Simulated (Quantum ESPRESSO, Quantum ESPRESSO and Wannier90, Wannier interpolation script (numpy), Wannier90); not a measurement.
# MnHg: cost and accuracy of the Hall conductivities

Cheaper and tighter settings are run for MnHg. Which results move, and what do they cost?

Program: Quantum ESPRESSO and Wannier90. Level of theory: PBE, plane waves, spinors with spin–orbit coupling; Wannier interpolation. Results are calculated unless marked as measured.

## Step 1: The structure

It takes space group Pm-3m (No. 221, cubic). Conventional cell: a = 3.315 Å, b = 3.315 Å, c = 3.315 Å, α = 90.00°, β = 90.00°, γ = 90.00°. Nearest to Mn lie 8 Hg at 2.87 Å. Hg has 8 Mn at 2.87 Å nearest. Farther neighbours are not listed.

The cell is taken from the Crystallography Open Database. 

## Step 2: The state with spin–orbit coupling, Quantum ESPRESSO

Anomalous and spin Hall currents need spin–orbit coupling here, so the states are spinors from the start. The run fixes the density and the energy scale for the windows of the Wannier step. With the coupling on, the direction of the moments lowers the symmetry and decides which components may be finite.

Starting order: parallel moments, majority spin along (0.00, 0.00, 1.00).

Input file scf.in:

```
&control
  calculation = 'scf', prefix = 'w', outdir = './tmp', pseudo_dir = './pseudo'
/
&system
  ibrav = 0, nat = 2, ntyp = 2
  ecutwfc = 72
  occupations = 'smearing', smearing = 'fd', degauss = 0.003675
  nbnd = 55
  noncolin = .true., lspinorb = .true.
  starting_magnetization(1) = 0.350, angle1(1) = 0.0000, angle2(1) = 0.0000
/
&electrons
  conv_thr = 1e-09, mixing_beta = 0.4, mixing_mode = 'plain', electron_maxstep = 100
/
CELL_PARAMETERS angstrom
 3.31500000 0.00000000 0.00000000
 0.00000000 3.31500000 0.00000000
 0.00000000 0.00000000 3.31500000
ATOMIC_SPECIES
 Mn 1.0 Mn.upf
 Hg 1.0 Hg.upf
ATOMIC_POSITIONS crystal
 Mn 0.50000000 0.50000000 0.50000000
 Hg 0.00000000 0.00000000 0.00000000
K_POINTS automatic
 5 5 5 0 0 0
```

Run with:

```
OMP_NUM_THREADS=1 mpirun -n 4 pw.x -nk 4 -in scf.in > scf.out
```

The program printed:

```text
[excerpt: banner, timings and solver notes left out]
Program PWSCF v.7.5 starts
     bravais-lattice index     =            0
     lattice parameter (alat)  =       6.2644  a.u.
     unit-cell volume          =     245.8370 (a.u.)^3
     number of atoms/cell      =            2
     number of atomic types    =            2
     number of electrons       =        35.00
     number of Kohn-Sham states=           55
[...]
Called by *egterg:
     Called by h_psi:
                                        0.00s GPU  (     225 calls)
     General routines
     Parallel routines
=------------------------------------------------------------------------------=
   JOB DONE.
=------------------------------------------------------------------------------=
=------------------------------------------------------------------------------=
   JOB DONE.
=------------------------------------------------------------------------------=
[key lines of the parts left out:]
total magnetization       =     0.00     0.00     4.04 Bohr mag/cell
!    total energy              =    -551.48014505 Ry
the Fermi energy is    16.3590 ev
convergence has been achieved in  11 iterations
```

The job ended after 31 s (4 MPI ranks of Intel Xeon at 2.70GHz, shared host; 2 min of CPU time).

This step gave:

| Item | Value |
| --- | --- |
| Fermi energy | 16.36 eV |
| magnetization | 0, 0, 4.04 μB |
| absolute magnetization | 4.24 μB |

The run ends ferromagnetic, in the typed pattern.

## Step 3: Non-self-consistent run

This interface needs every point of a uniform mesh, without symmetry, and many empty states for the outer window.

Input file nscf.in:

```
&control
  calculation = 'nscf', prefix = 'w', outdir = './tmp', pseudo_dir = './pseudo', verbosity = 'low'
/
&system
  ibrav = 0, nat = 2, ntyp = 2
  ecutwfc = 72
  occupations = 'smearing', smearing = 'fd', degauss = 0.003675
  nbnd = 90
  noncolin = .true., lspinorb = .true.
  starting_magnetization(1) = 0.350, angle1(1) = 0.0000, angle2(1) = 0.0000
  nosym = .true., noinv = .true.
/
&electrons
  conv_thr = 1e-09, mixing_beta = 0.4, mixing_mode = 'plain', electron_maxstep = 100, diago_full_acc = .true.
/
CELL_PARAMETERS angstrom
 3.31500000 0.00000000 0.00000000
 0.00000000 3.31500000 0.00000000
 0.00000000 0.00000000 3.31500000
ATOMIC_SPECIES
 Mn 1.0 Mn.upf
 Hg 1.0 Hg.upf
ATOMIC_POSITIONS crystal
 Mn 0.50000000 0.50000000 0.50000000
 Hg 0.00000000 0.00000000 0.00000000
K_POINTS crystal
64
 0.0000000000 0.0000000000 0.0000000000 0.01562500
 0.0000000000 0.0000000000 0.2500000000 0.01562500
 0.0000000000 0.0000000000 0.5000000000 0.01562500
 ... (the rest of the uniform mesh)
```

Run with:

```
OMP_NUM_THREADS=1 mpirun -n 4 pw.x -nk 4 -in nscf.in > nscf.out
```

The program printed:

```text
[excerpt: banner, timings and solver notes left out]
[banner, memory and clock lines left out]
     bravais-lattice index     =            0
     lattice parameter (alat)  =       6.2644  a.u.
     unit-cell volume          =     245.8370 (a.u.)^3
     number of atoms/cell      =            2
     number of atomic types    =            2
     number of electrons       =        35.00
     number of Kohn-Sham states=           90
     kinetic-energy cutoff     =      72.0000  Ry
     charge density cutoff     =     288.0000  Ry
[...]
35.1353  35.1741  36.2683  37.0044  39.4274  39.5178  39.6995  39.7586
    40.1667  40.2828  40.4564  40.7165  41.7779  42.0967  43.3059  43.9127
    45.9852  46.0522  46.4856  46.5305  49.7035  49.8823  50.3175  50.5178
    52.1527  52.1843  52.7531  52.7983  52.8873  53.5547  53.7817  53.8911
    54.0873  54.3327
     the Fermi energy is    16.2967 ev
     (compare with:    16.3590 eV, computed in scf)
     XML data file, pseudopotentials, collected wavefunctions
                                        0.00s GPU  (     569 calls)
                                        0.00s GPU  (     569 calls)
```

Run time: 1.8 min. Hardware: 4 MPI ranks; 7.3 min of CPU time.

## Step 4: The interface to Wannier90

Overlaps between neighbouring points give spreads and the position operator; the spin matrices serve the spin current.

Input file pw2wan.in:

```
&inputpp
  outdir = './tmp', prefix = 'w', seedname = 'w'
  write_mmn = .true., write_amn = .true., write_spn = .true., spn_formatted = .true.
/
```

Run with:

```
OMP_NUM_THREADS=1 mpirun -n 4 pw2wannier90.x -in pw2wan.in > pw2wannier90.out
```

The program printed:

```text
[excerpt: banner, timings and solver notes left out]
[banner, memory and clock lines left out]
     Reading nscf_save data
     ./tmp/w.save/
     IMPORTANT: XC functional enforced from input :
     Exchange-correlation= PBE
                           (   1   4   3   4   0   0   0)
     Any further DFT definition will be discarded
     Please, verify this is what you really want
     Reading collected, re-writing distributed wavefunctions
      Spin CASE ( non-collinear )
  Wannier mode is: standalone
  -----------------
  *** Reading nnkp
  -----------------
[...]
0.500000    0.500000    0.500000  1  1  1    1.000000
[... cut ...]
  *** Compute  A projections
  Number of local k points =       64
  AMN calculated
  ---------------
  *** Compute  M
  ---------------
  Number of local k points =       64
  MMN calculated
  ------------------
  *** Compute  Spin
  ------------------
  Number of local k points =       64
  SPIN calculated
  *** Orbital terms are not computed
  *** SHC terms are not computed
  ----------------
  *** Write bands
  ----------------
  *** Plot info is not printed
  *** Parity info is not printed
  ------------
  *** Stop pp
  ------------
     Internal routines:
     Internal routines:
```

Run time: 26 s. Hardware: 4 MPI ranks.

## Step 5: Wannier90

The subspace is chosen for smoothness across the zone with the frozen states kept; with no localisation steps the functions are the projections of the trial orbitals on that subspace.

Input file w.win:

```
num_wann = 36
num_bands = 74
exclude_bands = 1-16
dis_win_max = 51.2
dis_froz_max = 18.36
dis_num_iter = 100
dis_conv_tol = 1e-7
dis_mix_ratio = 0.8
num_iter = 0
conv_tol = 1e-6
conv_window = 4
num_print_cycles = 50
guiding_centres = true
spinors = true
spn_formatted = true
write_u_matrices = true
begin projections
f=0.500000,0.500000,0.500000:s;p;d
f=0.000000,0.000000,0.000000:s;p;d
end projections
begin unit_cell_cart
ang
 3.31500000 0.00000000 0.00000000
 0.00000000 3.31500000 0.00000000
 0.00000000 0.00000000 3.31500000
end unit_cell_cart
begin atoms_frac
Mn 0.50000000 0.50000000 0.50000000
Hg 0.00000000 0.00000000 0.00000000
end atoms_frac
mp_grid = 4 4 4
begin kpoints
 0.0000000000 0.0000000000 0.0000000000
 0.0000000000 0.0000000000 0.2500000000
 0.0000000000 0.0000000000 0.5000000000
 ... (the rest of the uniform mesh)
end kpoints
```

Run with:

```
OMP_NUM_THREADS=1 mpirun -n 4 wannier90.x w > wannier90.out
```

The program printed:

```text
[excerpt: banners, tables of k-points and intermediate centres left out]
                                    SYSTEM
                                    ------
                              Lattice Vectors (Ang)
                    a_1     3.315000   0.000000   0.000000
                    a_2     0.000000   3.315000   0.000000
                    a_3     0.000000   0.000000   3.315000
                   Unit Cell Volume:      36.42928  (Ang^3)
                        Reciprocal-Space Vectors (Ang^-1)
                    b_1     1.895380   0.000000   0.000000
[...]
 All done: wannier90 exiting
```

Numbers from this step:

```
gauge-invariant spread : 25.62 Å²
diagonal spread        : 3.49e-4 Å²
off-diagonal spread    : 18.80 Å²
total spread           : 44.42 Å²
```

Interpolated by postw90 (geninterp) along a path through the zone, the model misses the run's bands near the Fermi energy by 21 meV r.m.s. (160 meV at most).

## Step 6: Berry-phase sums

The Berry curvature peaks sharply where spin–orbit coupling splits states near the Fermi energy, so the sum is repeated on finer meshes, and a temperature smooths the occupation step.

A script takes Wannier90's subspace and gauge as they are, with no iterations of its own, and reads the exact spin matrices. Pairs of states closer than 0.02 eV are damped in the spin and orbital sums (the key broadening serves the optics alone). Meshes are rounded to multiples of the Wannier mesh, and the results are averaged over the point group, which imposes its zeros and equalities. Vectors are given as (σ_yz, σ_zx, σ_xy). The axis is that of the majority spin, which the programs print as a positive magnetization (up less down electrons); the magnetic moment of electrons points against their spin, so papers that count along it give the other sign.

Input file berry.in:

```
seed = w
model = wannier90
reduce_mesh = true
fermi_energy = 16.35900
temperature = 300
threads = 4
electrons = 19
moments = 0.000 -0.000 3.974  0.000 -0.000 -0.003
meshes = 28 28 28  64 64 64  96 96 96
outer_window = 6.43 51.2
frozen_window = 6.43 18.36
broadening = 0.05
plane = -0.5 -0.0 -0.5  1 0 0  0 0 1
plane_points = 61
node_window = 0.2
node_mesh = 14
```

Run with:

```
python berry.py berry.in
```

The program printed:

```text
Wannier interpolation of Berry-phase quantities

 bands 74, functions 36, k-points 64 (4 4 4), neighbours 6
 states in the outer window: 64 to 72; frozen: 22 to 25
 subspace: Omega_I = 25.6188 A^2 [...]; least singular value of the projections 2.39e-01; [...]; share on the trial orbitals 0.9910
 total spread 44.4226 A^2
   n      centre (A)                     spread (A^2)
   1    1.6575    1.6575    1.6575     1.8536
   2    1.6575    1.6575    1.6575     1.9620
   3    1.6575    1.6575    1.6575     1.9342
   4    1.6575    1.6575    1.6575     2.0514
   5    1.6575    1.6575    1.6575     1.9348
   6    1.6575    1.6575    1.6575     2.0502
[...]
sums are averaged over 16 operations of the point group (8 with time reversal)
 Fermi level of the model for 19 electrons at 300 K: 16.3405 eV (-19 meV from the typed one)
 model ready after 24 s

 anomalous Hall conductivity at the Fermi level (S/cm)
   mesh            T = 0: yz          zx          xy    |  T: yz          zx          xy       seconds   points summed
   28   28   28          0.0         0.0       -18.4  |         0.0         0.0         0.3      29.2     21952
   64   64   64          0.0         0.0        41.0  |         0.0         0.0        29.2      36.2     25920
   96   96   96          0.0         0.0       -71.5  |         0.0         0.0         9.5      89.5     75712
 mesh 28 28 28: spin Hall z:xy x:yz y:zx     119.8     -42.7     -93.7; orbital     732.1     739.9     763.5; Nernst   0.000   0.000   0.046
 mesh 64 64 64: spin Hall z:xy x:yz y:zx     129.8     -39.2    -100.1; orbital     738.9     757.3     787.8; Nernst   0.000   0.000  -0.136
 mesh 96 96 96: spin Hall z:xy x:yz y:zx     126.9     -34.1    -102.1; orbital     737.4     754.7     785.9; Nernst   0.000   0.000  -0.131
 largest part removed by the averaging on the shifted mesh 28 28 28 (noise of model and mesh): ahc 12, shc 14, ohc 8

 at the Fermi level, T = 300 K: states below 19.000, density of states 1.406 /eV a cell
 anomalous Nernst conductivity yz zx xy (A/(m K)):     0.000     0.000    -0.131
 plasma energies xx yy zz (eV):    5.890    5.890    5.689
 spin moment of the model (muB):    0.000    0.000    3.993
 orbital moment about the atoms (muB):   0.0000   0.0000   0.0228
 spin Hall conductivity ((hbar/e) S/cm); rows current, columns field
   x         0.0        0.0        0.0
             0.0        0.0      -34.1
             0.0      102.1        0.0
   y         0.0        0.0       34.1
             0.0        0.0        0.0
          -102.1        0.0        0.0
   z         0.0      126.9        0.0
          -126.9        0.0        0.0
             0.0        0.0        0.0
 orbital (atom-centred) Hall conductivity ((hbar/e) S/cm); rows current, columns field
   x         0.0        0.0        0.0
             0.0        0.0      754.7
             0.0     -785.9        0.0
   y         0.0        0.0     -754.7
             0.0        0.0        0.0
           785.9        0.0        0.0
   z         0.0      737.4        0.0
          -737.4        0.0        0.0
             0.0        0.0        0.0
[...]
curvature map on 61 x 61 points: largest |Omega| x y z (A^2)       40.9        0.0       25.6

 touching points of neighbouring bands within 0.2 eV: 18 found (5 s; the search isn't exhaustive)
    k (fractional)              lower band  E-EF (eV)  Chern number
   0.0808  -0.2737   0.0000       19       0.143 line or unresolved
  -0.2737   0.0808   0.0000       19       0.143 line or unresolved
  -0.2718  -0.0694   0.0000       19       0.140 line or unresolved
  -0.0694  -0.2718   0.0000       19       0.140 line or unresolved
   0.1595   0.2944   0.0000       19       0.138 line or unresolved
   0.2944   0.1594   0.0000       19       0.138 line or unresolved
  -0.2665   0.0125   0.0000       19       0.131 line or unresolved
   0.0125  -0.2665   0.0000       19       0.131 line or unresolved
  -0.0655   0.2712   0.0000       19       0.139 line or unresolved
   0.2712  -0.0655   0.0000       19       0.139 line or unresolved
   0.0000   0.0000  -0.2642       19       0.134       -1
   0.0800   0.2736   0.0000       19       0.142 line or unresolved
   0.2736   0.0800   0.0000       19       0.142 line or unresolved
   0.2666  -0.0134   0.0000       19       0.131 line or unresolved
  -0.0134   0.2666   0.0000       19       0.131 line or unresolved
  -0.2676  -0.3487   0.0000       19      -0.194 line or unresolved
  -0.3487  -0.2676   0.0000       19      -0.194 line or unresolved
   0.0000   0.0000   0.2642       19       0.134       +1

 done after 190 s
```

It took 3.2 min on 4 threads; peak memory 0.35 GiB; 11 min of CPU time.

The model follows the run's bands within 1.5 eV of the Fermi energy to 21 meV r.m.s. and 160 meV at worst, inside the 50 and 400 meV that were set as limits.

On the meshes from coarse to fine the Hall conductivity along the spin axis at 300 K reads 0, 29 and 10 S/cm. The value is small, and the last step changes it by about 20.

On the meshes from coarse to fine the spin Hall component z:xy at 300 K reads 120, 130 and 127 (hbar/e) S/cm. The last step changes it by about 2 %, so at the Fermi energy the sum has settled for this model.

T = 300 K, mesh [96, 96, 96]. The anomalous Hall conductivity, xy by shift of the Fermi energy, zero at the neutral filling:

shift of the Fermi energy (eV), anomalous Hall conductivity, xy (S/cm) and a bar from the least value:
```
    -1.50       -130 ################
    -1.40       -120 ################
    -1.30       -180 ##############
    -1.20       -183 ##############
    -1.10       -188 ##############
    -1.00       -273 ###########
    -0.90       -354 ########
    -0.80       -368 ########
    -0.65       -272 ###########
    -0.55       -233 ############
    -0.45       -232 ############
    -0.35       -181 ##############
    -0.25        -97 #################
    -0.15        -36 ###################
    -0.05          2 ####################
     0.00         10 #####################
     0.05         21 #####################
     0.15         31 #####################
     0.25        -11 ####################
     0.35        -98 #################
     0.45       -214 #############
     0.55       -388 #######
     0.65       -593 
     0.80         20 #####################
     0.90        283 ##############################
     1.00        124 #########################
     1.10        113 ########################
     1.20        118 ########################
     1.30       -258 ###########
     1.40         54 ######################
     1.50        273 ##############################
```

T = 300 K, mesh [96, 96, 96]. Spin Hall conductivity, z:xy against shift of the Fermi energy, zero at the neutral filling:

shift of the Fermi energy (eV), spin Hall conductivity, z:xy ((hbar/e) S/cm) and a bar from the least value:
```
    -1.50        243 ##############################
    -1.40        197 ############################
    -1.35        172 ##########################
    -1.25        133 ########################
    -1.20        126 ########################
    -1.10        130 ########################
    -1.00        122 ########################
    -0.95        117 #######################
    -0.85        145 #########################
    -0.75        195 ###########################
    -0.70        197 ############################
    -0.60        172 ##########################
    -0.55        174 ##########################
    -0.45        180 ###########################
    -0.35        175 ##########################
    -0.30        169 ##########################
    -0.20        159 #########################
    -0.10        147 #########################
    -0.05        139 ########################
     0.00        127 ########################
     0.05        110 #######################
     0.10         88 ######################
     0.20         45 ###################
     0.30         -8 #################
     0.35        -26 ################
     0.45       -110 ###########
     0.55       -204 ######
     0.60       -246 ####
     0.70       -314 
     0.75       -262 ###
     0.85       -174 ########
     0.95       -201 ######
     1.00       -199 ######
     1.10       -117 ###########
     1.20        -32 ###############
     1.25         30 ###################
     1.35         -3 #################
     1.40        -26 ################
     1.50         40 ###################
```

## Step 7: The state with spin–orbit coupling, Quantum ESPRESSO

The chain is run anew with the cutoff, the self-consistent mesh and the top of the frozen window raised together, so their effects aren't told apart.

Starting order: parallel moments, majority spin along (0.00, 0.00, 1.00).

Changes to scf.in since step 2:

```diff
@@ -5,3 +5,3 @@
   ibrav = 0, nat = 2, ntyp = 2
-  ecutwfc = 72
+  ecutwfc = 82
   occupations = 'smearing', smearing = 'fd', degauss = 0.003675
@@ -25,2 +25,2 @@
 K_POINTS automatic
- 5 5 5 0 0 0
+ 6 6 6 0 0 0
```

Run with:

```
OMP_NUM_THREADS=1 mpirun -n 4 pw.x -nk 4 -in scf.in > scf.out
```

The program printed:

```text
[excerpt: banner, timings and solver notes left out]
[banner, memory and clock lines left out]
     bravais-lattice index     =            0
     lattice parameter (alat)  =       6.2644  a.u.
     unit-cell volume          =     245.8370 (a.u.)^3
     number of atoms/cell      =            2
     number of atomic types    =            2
     number of electrons       =        35.00
[...]
xc contribution           =     -92.07062466 Ry
     ewald contribution        =    -359.88400397 Ry
     total magnetization       =     0.00     0.00     4.04 Bohr mag/cell
     absolute magnetization    =     4.26 Bohr mag/cell
     convergence has been achieved in  12 iterations
     XML data file, charge density, pseudopotentials, collected wavefunctions
                                        0.00s GPU  (     492 calls)
                                        0.00s GPU  (     492 calls)
[key lines of the parts left out:]
!    total energy              =    -551.49511760 Ry
the Fermi energy is    16.3715 ev
```

Run time: 100 s. Hardware: 4 MPI ranks.

Read from the output:

| Quantity | Value |
| --- | --- |
| Fermi energy | 16.37 eV |
| magnetization | 0, 0, 4.04 μB |
| absolute magnetization | 4.26 μB |

The run ends ferromagnetic, in the typed pattern.

Against the run before, the free energy moves by -102 meV an atom.

[end of part 1 of 2]

[Logs and program files are shortened in this print: banners, set-up blocks, solver, clock and traceback lines can be left out without a mark of their own.]

[Logs are printed without paths, hosts, clocks, repeated set-up lines and the standing remarks that a program may print on its own settings, such as how far it seeks lower states.]

[Hosts, paths, dates, database ids (printed as entryN), source tags and the programs' standing remarks are cut or masked in the printed files.]

[Where a cell is said to come from a database of computed structures, the database is the Materials Project.]

[Lattice constants of own cells that a recipe calls measured were typed without a cited source.]
